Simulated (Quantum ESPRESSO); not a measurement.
# Collinear magnetic orders of CoTe2 (Mattagamite) with Quantum ESPRESSO, part 2 of 4

Aim: find out which collinear order of CoTe2 (Mattagamite) costs least.

Quantum ESPRESSO 7.5; PBE with U = 3.5 eV on Co d (ortho-atomic projectors); plane waves with GBRV 1.5 PBE potentials, no spin-orbit coupling.

So far, absolute magnetization (μB): step 2 (run 1, typed as ferro ++) 3.26.

The database entry behind the starting cell is an old determination (1938), so it need not match the best structure at ambient conditions.

## (3) Run 2 (antiferro +−)

Input file pw.in:

```
&CONTROL
  calculation = 'scf'
  prefix = 'pwscf'
  outdir = './tmp'
  pseudo_dir = './pseudo'
  disk_io = 'nowf'
  tprnfor = .true.
  tstress = .true.
/
&SYSTEM
  ibrav = 0
  celldm(1) = 8
  nat = 6
  ntyp = 3
  ecutwfc = 40
  ecutrho = 280
  nbnd = 39
  occupations = 'smearing'
  smearing = 'fd'
  degauss = 0.00734986
  nspin = 2
  starting_magnetization(1) = 0.1765
  starting_magnetization(2) = -0.1765
  starting_magnetization(3) = 0
/
&ELECTRONS
  conv_thr = 1.2d-08
  electron_maxstep = 150
  mixing_beta = 0.3
/
ATOMIC_SPECIES
Co1    58.9332 co_pbe_v1.2.uspp.F.UPF
Co2    58.9332 co_pbe_v1.2.uspp.F.UPF
Te    127.6000 te_pbe_v1.uspp.F.UPF
CELL_PARAMETERS alat
   1.2521797733302    0.0000000000000    0.0000000000000
   0.0000000000000    1.4876868916116    0.0000000000000
   0.0000000000000    0.0000000000000    0.9169896019747
ATOMIC_POSITIONS crystal
Co1     0.0000000000    0.0000000000    0.0000000000
Co2     0.5000000000    0.5000000000    0.5000000000
Te      0.2200000000    0.3600000000    0.0000000000
Te      0.2800000000    0.8600000000    0.5000000000
Te      0.7800000000    0.6400000000    0.0000000000
Te      0.7200000000    0.1400000000    0.5000000000
K_POINTS automatic
4 4 6 0 0 0
HUBBARD {ortho-atomic}
U Co1-3d 3.5000
U Co2-3d 3.5000
```

On the command line:

```sh
$ OMP_NUM_THREADS=1 mpirun -n 4 pw.x -nk 4 -in pw.in > pw.out
```

What it wrote:

```text
[banner, memory and clock lines left out]
Program PWSCF v.7.5 starts

     Message from routine setup:
     using ibrav=0 with symmetry is DISCOURAGED, use correct ibrav instead

     bravais-lattice index     =            0
     lattice parameter (alat)  =       8.0000  a.u.
     unit-cell volume          =     874.6063 (a.u.)^3
     number of atoms/cell      =            6
     number of atomic types    =            3
     number of electrons       =        58.00
     number of Kohn-Sham states=           39
     kinetic-energy cutoff     =      40.0000  Ry
     charge density cutoff     =     280.0000  Ry
     scf convergence threshold =      1.2E-08
     mixing beta               =       0.3000
     number of iterations used =            8  plain     mixing
     Exchange-correlation= SLA  PW   PBE  PBE
                           (   1   4   3   4   0   0   0)
     Hubbard projectors: ortho-atomic
     Hubbard parameters of DFT+U (Dudarev formulation) in eV:
     U(Co1-3d) =  3.5000
     U(Co2-3d) =  3.5000

     Internal variables: lda_plus_u =T, lda_plus_u_kind = 0

     Internal variables: orbital_resolved =F, hub_pot_fix =F, apply_U = F

     celldm(1)=   8.000000  celldm(2)=   0.000000  celldm(3)=   0.000000
     celldm(4)=   0.000000  celldm(5)=   0.000000  celldm(6)=   0.000000

     crystal axes: (cart. coord. in units of alat)
               a(1) = (   1.252180   0.000000   0.000000 )
               a(2) = (   0.000000   1.487687   0.000000 )
               a(3) = (   0.000000   0.000000   0.916990 )

     reciprocal axes: (cart. coord. in units 2 pi/alat)
               b(1) = (  0.798607  0.000000  0.000000 )
               b(2) = (  0.000000  0.672184  0.000000 )
               b(3) = (  0.000000  0.000000  1.090525 )

     PseudoPot. # 1 for Co read from file:
     co_pbe_v1.2.uspp.F.UPF
     Pseudo is Ultrasoft + core correction, Zval = 17.0

     PseudoPot. # 2 for Co read from file:
     co_pbe_v1.2.uspp.F.UPF
     Pseudo is Ultrasoft + core correction, Zval = 17.0

     PseudoPot. # 3 for Te read from file:
     te_pbe_v1.uspp.F.UPF
     Pseudo is Ultrasoft + core correction, Zval =  6.0

     atomic species   valence    mass     pseudopotential
     Co1              17.00    58.93320     Co( 1.00)
     Co2              17.00    58.93320     Co( 1.00)
     Te                6.00   127.60000     Te( 1.00)

     Starting magnetic structure
     atomic species   magnetization
     Co1             0.176
     Co2            -0.176
     Te              0.000

      4 Sym. Ops., with inversion, found

   Cartesian axes

     site n.     atom                  positions (alat units)
         1        Co1    tau(   1) = (   0.0000000   0.0000000   0.0000000  )
         2        Co2    tau(   2) = (   0.6260899   0.7438434   0.4584948  )
         3        Te     tau(   3) = (   0.2754796   0.5355673   0.0000000  )
         4        Te     tau(   4) = (   0.3506103   1.2794107   0.4584948  )
         5        Te     tau(   5) = (   0.9767002   0.9521196   0.0000000  )
         6        Te     tau(   6) = (   0.9015694   0.2082762   0.4584948  )

     number of k points=    40  Fermi-Dirac smearing, width (Ry)=  0.0073
                       cart. coord. in units 2pi/alat
        k(    1) = (   0.0000000   0.0000000   0.0000000), wk =   0.0104167
        k(    2) = (   0.0000000   0.0000000   0.1817542), wk =   0.0208333
        k(    3) = (   0.0000000   0.0000000   0.3635083), wk =   0.0208333
        k(    4) = (   0.0000000   0.0000000  -0.5452625), wk =   0.0104167
        k(    5) = (   0.0000000   0.1680461   0.0000000), wk =   0.0208333
        [... 35 further k-points ...]

     Dense  grid:    69181 G-vectors     FFT dimensions: (  54,  64,  40)

     Smooth grid:    29823 G-vectors     FFT dimensions: (  45,  48,  30)

     Check: negative core charge=   -0.000006
     Generating pointlists ...
     new r_m :   0.2484 (alat units)  1.9875 (a.u.) for type    1
     new r_m :   0.2484 (alat units)  1.9875 (a.u.) for type    2
     new r_m :   0.2484 (alat units)  1.9875 (a.u.) for type    3

     Initial potential from superposition of free atoms

     starting charge      55.9991, renormalised to      58.0000

     STARTING HUBBARD OCCUPATIONS:

     =================== HUBBARD OCCUPATIONS ===================
     ------------------------ ATOM    1 ------------------------
     Tr[ns(  1)] (up, down, total) =   5.00000  2.00000  7.00000
     Atomic magnetic moment for atom   1 =   3.00000
     [... lines left out ...]
     ------------------------ ATOM    2 ------------------------
     Tr[ns(  2)] (up, down, total) =   2.00000  5.00000  7.00000
     Atomic magnetic moment for atom   2 =  -3.00000
     [... lines left out ...]
     Number of occupied Hubbard levels =   14.0000

     Atomic wfc used for Hubbard projectors are orthogonalized

     Starting wfcs are   42 randomized atomic wfcs

     Self-consistent Calculation

     iteration #  1     ecut=    40.00 Ry     beta= 0.30
     Davidson diagonalization with overlap
     ethr =  1.00E-02,  avg # of iterations =  4.8

     =================== HUBBARD OCCUPATIONS ===================
     ------------------------ ATOM    1 ------------------------
     Tr[ns(  1)] (up, down, total) =   4.44896  0.61454  5.06351
     Atomic magnetic moment for atom   1 =   3.83442
     [... lines left out ...]
     ------------------------ ATOM    2 ------------------------
     Tr[ns(  2)] (up, down, total) =   0.61464  4.44945  5.06409
     Atomic magnetic moment for atom   2 =  -3.83481
     [... lines left out ...]
     Number of occupied Hubbard levels =   10.1276

     total energy              =    -697.49741905 Ry
     estimated scf accuracy    <      14.58054494 Ry

     total magnetization       =    -0.00 Bohr mag/cell
     absolute magnetization    =     7.92 Bohr mag/cell

     iteration #  2     ecut=    40.00 Ry     beta= 0.30
     Davidson diagonalization with overlap
     ethr =  1.00E-02,  avg # of iterations =  3.0

     total energy              =    -701.24734566 Ry
     estimated scf accuracy    <      23.31088204 Ry

     total magnetization       =    -0.00 Bohr mag/cell
     absolute magnetization    =     0.42 Bohr mag/cell

     [... further iterations left out ...]

     iteration # 30     ecut=    40.00 Ry     beta= 0.30
     Davidson diagonalization with overlap
     ethr =  7.23E-11,  avg # of iterations =  2.1

     total energy              =    -702.70340866 Ry
     estimated scf accuracy    <       0.00000002 Ry

     total magnetization       =    -0.00 Bohr mag/cell
     absolute magnetization    =     3.01 Bohr mag/cell

     iteration # 31     ecut=    40.00 Ry     beta= 0.30
     Davidson diagonalization with overlap
     ethr =  4.07E-11,  avg # of iterations =  2.0

     Magnetic moment per site  (integrated on atomic sphere of radius R)
     atom   1 (R=0.248)  charge= 15.7877  magn=  1.2403
     atom   2 (R=0.248)  charge= 15.7877  magn= -1.2418
     atom   3 (R=0.248)  charge=  2.7219  magn=  0.0178
     atom   4 (R=0.248)  charge=  2.7219  magn= -0.0179
     atom   5 (R=0.248)  charge=  2.7219  magn=  0.0178
     atom   6 (R=0.248)  charge=  2.7219  magn= -0.0179

     End of self-consistent calculation

     =================== HUBBARD OCCUPATIONS ===================
     ------------------------ ATOM    1 ------------------------
     Tr[ns(  1)] (up, down, total) =   4.58984  3.34778  7.93763
     Atomic magnetic moment for atom   1 =   1.24206
     [... lines left out ...]
     ------------------------ ATOM    2 ------------------------
     Tr[ns(  2)] (up, down, total) =   3.34702  4.59050  7.93752
     Atomic magnetic moment for atom   2 =  -1.24348
     [... lines left out ...]
     Number of occupied Hubbard levels =   15.8751

     [... lines left out ...]
     the Fermi energy is    10.5362 ev

!    total energy              =    -702.70340868 Ry
     estimated scf accuracy    <          1.0E-08 Ry
     smearing contrib. (-TS)   =      -0.00677487 Ry
     internal energy E=F+TS    =    -702.69663380 Ry

     The total energy is F=E-TS. E is the sum of the following terms:
     one-electron contribution =    -538.18564747 Ry
     hartree contribution      =     296.77896343 Ry
     xc contribution           =    -123.62243222 Ry
     ewald contribution        =    -337.92943714 Ry
     Hubbard energy            =       0.26191960 Ry

     total magnetization       =    -0.00 Bohr mag/cell
     absolute magnetization    =     3.01 Bohr mag/cell

     convergence has been achieved in  31 iterations

     Forces acting on atoms (cartesian axes, Ry/au):

     atom    1 type  1   force =     0.00000000    0.00000000    0.00000000
     atom    2 type  2   force =     0.00000000    0.00000000    0.00000000
     atom    3 type  3   force =    -0.01267305    0.01053284   -0.00000000
     atom    4 type  3   force =     0.01262208    0.01059633   -0.00000000
     atom    5 type  3   force =     0.01267305   -0.01053284   -0.00000000
     atom    6 type  3   force =    -0.01262208   -0.01059633    0.00000000

     Total force =     0.032959     Total SCF correction =     0.000049

     Computing stress (Cartesian axis) and pressure

          total   stress  (Ry/bohr**3)                   (kbar)     P=       64.90
   0.00039907   0.00000002   0.00000000           58.71        0.00        0.00
   0.00000002   0.00038508   0.00000000            0.00       56.65        0.00
   0.00000000   0.00000000   0.00053944            0.00        0.00       79.35
```

Run time: 2.7 min. Hardware: 4 MPI ranks of Arm Neoverse V2, shared host; peak memory 0.88 GiB; 11 min of CPU time.

Spin moment in the atom's sphere by atom:

| atom | spin moment in the atom's sphere (μB) |
| --- | --- |
| Co1 | 1.24 |
| Co2 | -1.24 |
| Te3 | 0.02 |
| Te4 | -0.02 |
| Te5 | 0.02 |
| Te6 | -0.02 |

Read from the output:

- smearing term TS: 0.09218 eV
- pressure: 6.490 GPa
- magnetization: 0 μB
- absolute magnetization: 3.014 μB
- final state: antiferromagnetic

Spin density in the ab plane at fractional z = 0.000, with atoms of Co and Te within 0.2 Å of it.

Ten even steps from '0' (0.0 e/Å³) to '9' (3.4 e/Å³), each cell a mean:
```
510000000000003
000000000000001
000000000000000
000000000000000
000000000000000
000000000000000
000000000000000
000000000000000
000000000000000
000000000000000
000000000000000
000000000000000
000000000000000
000000000000000
000000000000000
310000000000000
910000000000004
```
Columns run along a (5.3 Å), rows up along b (6.3 Å). Atoms in or near the plane, at fractional coordinates: Co at (0.00, 0.00), Te at (0.22, 0.36), Te at (0.78, 0.64).

Valence density in the ab plane at fractional z = 0.000, with atoms of Co and Te within 0.2 Å of it. It is the smooth field of the valence electrons, not physical close to the nuclei.

Values in e/Å³, 17 rows by 15 columns, each cell a mean:
```
24  8  1  0  0  0  0  0  0  0  0  0  0  3 14
 3  1  0  0  0  0  0  0  0  0  0  0  0  1  2
 0  0  0  0  0  0  0  0  0  0  0  0  0  0  0
 0  0  0  0  0  0  0  0  0  0  0  0  1  1  0
 0  0  0  0  0  0  0  0  0  0  0  0  0  0  0
 0  0  0  0  0  0  0  0  0  0  0  0  0  0  0
 0  0  0  0  0  0  0  0  0  0  0  0  0  0  0
 0  0  0  0  0  0  0  0  0  0  0  0  0  0  0
 0  0  0  0  0  0  0  0  0  0  0  0  0  0  0
 0  0  0  0  0  0  0  0  0  0  0  0  0  0  0
 0  0  0  0  0  0  0  0  0  0  0  0  0  0  0
 0  0  0  0  0  0  0  0  0  0  0  0  0  0  0
 0  1  1  0  0  0  0  0  0  0  0  0  0  0  0
 0  0  0  0  0  0  0  0  0  0  0  0  0  0  0
 1  1  0  0  0  0  0  0  0  0  0  0  0  0  1
10  4  1  0  0  0  0  0  0  0  0  0  0  1  7
39 13  2  0  0  0  0  0  0  0  0  0  1  4 25
```
Columns run along a (5.3 Å), rows up along b (6.3 Å). Atoms in or near the plane, at fractional coordinates: Co at (0.00, 0.00), Te at (0.22, 0.36), Te at (0.78, 0.64).

## (4) Start 3: antiferro q=(1/2,1/2,0) +−+−

This order needs a doubled cell of 12 atoms. The wavevector q is in fractions of the reciprocal vectors of the crystal's primitive cell, as the cells of these inputs are built from it; moments change sign between cells as cos(2π q·R).

Input file pw.in:

```
&CONTROL
  calculation = 'scf'
  prefix = 'pwscf'
  outdir = './tmp'
  pseudo_dir = './pseudo'
  disk_io = 'nowf'
  tprnfor = .true.
  tstress = .true.
/
&SYSTEM
  ibrav = 0
  celldm(1) = 8
  nat = 12
  ntyp = 3
  ecutwfc = 40
  ecutrho = 280
  nbnd = 74
  occupations = 'smearing'
  smearing = 'fd'
  degauss = 0.00734986
  nspin = 2
  starting_magnetization(1) = 0.1765
  starting_magnetization(2) = -0.1765
  starting_magnetization(3) = 0
/
&ELECTRONS
  conv_thr = 2.4d-08
  electron_maxstep = 150
  mixing_beta = 0.3
/
ATOMIC_SPECIES
Co1    58.9332 co_pbe_v1.2.uspp.F.UPF
Co2    58.9332 co_pbe_v1.2.uspp.F.UPF
Te    127.6000 te_pbe_v1.uspp.F.UPF
CELL_PARAMETERS alat
   2.5043595466603    0.0000000000000    0.0000000000000
   1.2521797733302    1.4876868916116    0.0000000000000
   0.0000000000000    0.0000000000000    0.9169896019747
ATOMIC_POSITIONS crystal
Co1     0.0000000000    0.0000000000    0.0000000000
Co2     0.5000000000    0.0000000000    0.0000000000
Co1     0.0000000000    0.5000000000    0.5000000000
Co2     0.5000000000    0.5000000000    0.5000000000
Te      0.9300000000    0.3600000000    0.0000000000
Te      0.4300000000    0.3600000000    0.0000000000
Te      0.7100000000    0.8600000000    0.5000000000
Te      0.2100000000    0.8600000000    0.5000000000
Te      0.0700000000    0.6400000000    0.0000000000
Te      0.5700000000    0.6400000000    0.0000000000
Te      0.2900000000    0.1400000000    0.5000000000
Te      0.7900000000    0.1400000000    0.5000000000
K_POINTS automatic
2 4 6 0 0 0
HUBBARD {ortho-atomic}
U Co1-3d 3.5000
U Co2-3d 3.5000
```

What it wrote:

```text
     [... lines left out ...]
Program PWSCF v.7.5 starts
     [... lines left out ...]
     number of atoms/cell      =           12
     [... lines left out ...]
     number of electrons       =       116.00
     number of Kohn-Sham states=           74
     kinetic-energy cutoff     =      40.0000  Ry
     charge density cutoff     =     280.0000  Ry
     scf convergence threshold =      2.4E-08
     [... lines left out ...]
      4 Sym. Ops., with inversion, found
     [... lines left out ...]
     number of k points=    24  Fermi-Dirac smearing, width (Ry)=  0.0073
     [... lines left out ...]
     iteration # 35     ecut=    40.00 Ry     beta= 0.30
     [... lines left out ...]
     Magnetic moment per site  (integrated on atomic sphere of radius R)
     atom   1 (R=0.248)  charge= 15.7843  magn=  1.3085
     atom   2 (R=0.248)  charge= 15.7843  magn= -1.3086
     atom   3 (R=0.248)  charge= 15.7909  magn=  1.1430
     atom   4 (R=0.248)  charge= 15.7908  magn= -1.1430
     atom   5 (R=0.248)  charge=  2.7217  magn= -0.0538
     atom   6 (R=0.248)  charge=  2.7217  magn=  0.0538
     atom   7 (R=0.248)  charge=  2.7239  magn=  0.0232
     atom   8 (R=0.248)  charge=  2.7239  magn= -0.0232
     atom   9 (R=0.248)  charge=  2.7217  magn= -0.0538
     atom  10 (R=0.248)  charge=  2.7217  magn=  0.0538
     atom  11 (R=0.248)  charge=  2.7239  magn=  0.0232
     atom  12 (R=0.248)  charge=  2.7239  magn= -0.0232
     [... lines left out ...]
     Tr[ns(  1)] (up, down, total) =   4.61878  3.31109  7.92987
     [... lines left out ...]
     Tr[ns(  2)] (up, down, total) =   3.31101  4.61882  7.92983
     [... lines left out ...]
     Tr[ns(  3)] (up, down, total) =   4.54650  3.39884  7.94534
     [... lines left out ...]
     Tr[ns(  4)] (up, down, total) =   3.39885  4.54646  7.94531
     [... lines left out ...]
     the Fermi energy is    10.5021 ev
!    total energy              =   -1405.41313146 Ry
     estimated scf accuracy    <          9.1E-09 Ry
     smearing contrib. (-TS)   =      -0.01507487 Ry
     [... lines left out ...]
     total magnetization       =    -0.00 Bohr mag/cell
     absolute magnetization    =     6.02 Bohr mag/cell
     convergence has been achieved in  35 iterations
     [... lines left out ...]
     Total force =     0.037265     Total SCF correction =     0.000087
     [... lines left out ...]
          total   stress  (Ry/bohr**3)                   (kbar)     P=       65.10
     [... lines left out ...]
```

Wall time 11 min (4 MPI ranks); peak memory 1.6 GiB; 44 min of CPU time.

Spin moment in the atom's sphere by atom:

| atom | spin moment in the atom's sphere (μB) |
| --- | --- |
| Co1 | 1.31 |
| Co2 | -1.31 |
| Co3 | 1.14 |
| Co4 | -1.14 |
| Te5 | -0.05 |
| Te6 | 0.05 |
| Te7 | 0.02 |
| Te8 | -0.02 |
| Te9 | -0.05 |
| Te10 | 0.05 |
| Te11 | 0.02 |
| Te12 | -0.02 |

Read from the output:

* smearing term TS: 0.2051 eV
* pressure: 6.510 GPa
* magnetization: 0 μB
* absolute magnetization: 6.022 μB
* final state: antiferromagnetic

## (5) Start 4: antiferro q=(1/2,0,1/2) +−+−

The cell is doubled to 12 atoms to hold this order.

Input file pw.in:

```
&CONTROL
  calculation = 'scf'
  prefix = 'pwscf'
  outdir = './tmp'
  pseudo_dir = './pseudo'
  disk_io = 'nowf'
  tprnfor = .true.
  tstress = .true.
/
&SYSTEM
  ibrav = 0
  celldm(1) = 8
  nat = 12
  ntyp = 3
  ecutwfc = 40
  ecutrho = 280
  nbnd = 74
  occupations = 'smearing'
  smearing = 'fd'
  degauss = 0.00734986
  nspin = 2
  starting_magnetization(1) = 0.1765
  starting_magnetization(2) = -0.1765
  starting_magnetization(3) = 0
/
&ELECTRONS
  conv_thr = 2.4d-08
  electron_maxstep = 150
  mixing_beta = 0.3
/
ATOMIC_SPECIES
Co1    58.9332 co_pbe_v1.2.uspp.F.UPF
Co2    58.9332 co_pbe_v1.2.uspp.F.UPF
Te    127.6000 te_pbe_v1.uspp.F.UPF
CELL_PARAMETERS alat
   2.5043595466603    0.0000000000000    0.0000000000000
   0.0000000000000    1.4876868916116    0.0000000000000
   1.2521797733302    0.0000000000000    0.9169896019747
ATOMIC_POSITIONS crystal
Co1     0.0000000000    0.0000000000    0.0000000000
Co2     0.5000000000    0.0000000000    0.0000000000
Co1     0.0000000000    0.5000000000    0.5000000000
Co2     0.5000000000    0.5000000000    0.5000000000
Te      0.1100000000    0.3600000000    0.0000000000
Te      0.6100000000    0.3600000000    0.0000000000
Te      0.8900000000    0.8600000000    0.5000000000
Te      0.3900000000    0.8600000000    0.5000000000
Te      0.3900000000    0.6400000000    0.0000000000
Te      0.8900000000    0.6400000000    0.0000000000
Te      0.1100000000    0.1400000000    0.5000000000
Te      0.6100000000    0.1400000000    0.5000000000
K_POINTS automatic
4 4 6 0 0 0
HUBBARD {ortho-atomic}
U Co1-3d 3.5000
U Co2-3d 3.5000
```

What it wrote:

```text
     [... lines left out ...]
Program PWSCF v.7.5 starts
     [... lines left out ...]
     number of atoms/cell      =           12
     [... lines left out ...]
     number of electrons       =       116.00
     number of Kohn-Sham states=           74
     kinetic-energy cutoff     =      40.0000  Ry
     charge density cutoff     =     280.0000  Ry
     scf convergence threshold =      2.4E-08
     [... lines left out ...]
      4 Sym. Ops., with inversion, found ( 2 have fractional translation)
     [... lines left out ...]
     number of k points=    60  Fermi-Dirac smearing, width (Ry)=  0.0073
     [... lines left out ...]
     iteration # 25     ecut=    40.00 Ry     beta= 0.30
     [... lines left out ...]
[key lines of the parts left out:]
total energy              =   -1405.41099973 Ry
total magnetization       =    -0.09 Bohr mag/cell
```

Wall time 19 min (4 MPI ranks); peak memory 2.4 GiB.

Residual by cycle:

cycle, log10 residual and a bar from the least value:
```
        1        2.6 ##############################
        3        1.6 #########################
        5        2.1 ############################
        7        1.5 #########################
        9        1.8 ##########################
       11        1.7 ##########################
       14        1.2 #######################
       16        0.2 ###################
       18       -1.7 ##########
       20       -2.1 ########
       22       -3.2 ###
       24       -3.8
```

The run was cut off at its time limit.

After 24 cycles the residual stands at 1.7e-4.

[end of part 2 of 4]

[Logs and program files are shortened in this print: banners, set-up blocks, solver, clock and traceback lines can be left out without a mark of their own.]

[Logs are printed without paths, hosts, clocks, repeated set-up lines and the standing remarks that a program may print on its own settings, such as how far it seeks lower states.]

[Hosts, paths, dates, database ids (printed as entryN), source tags and the programs' standing remarks are cut or masked in the printed files.]

[Where a cell is said to come from a database of computed structures, the database is the Materials Project.]
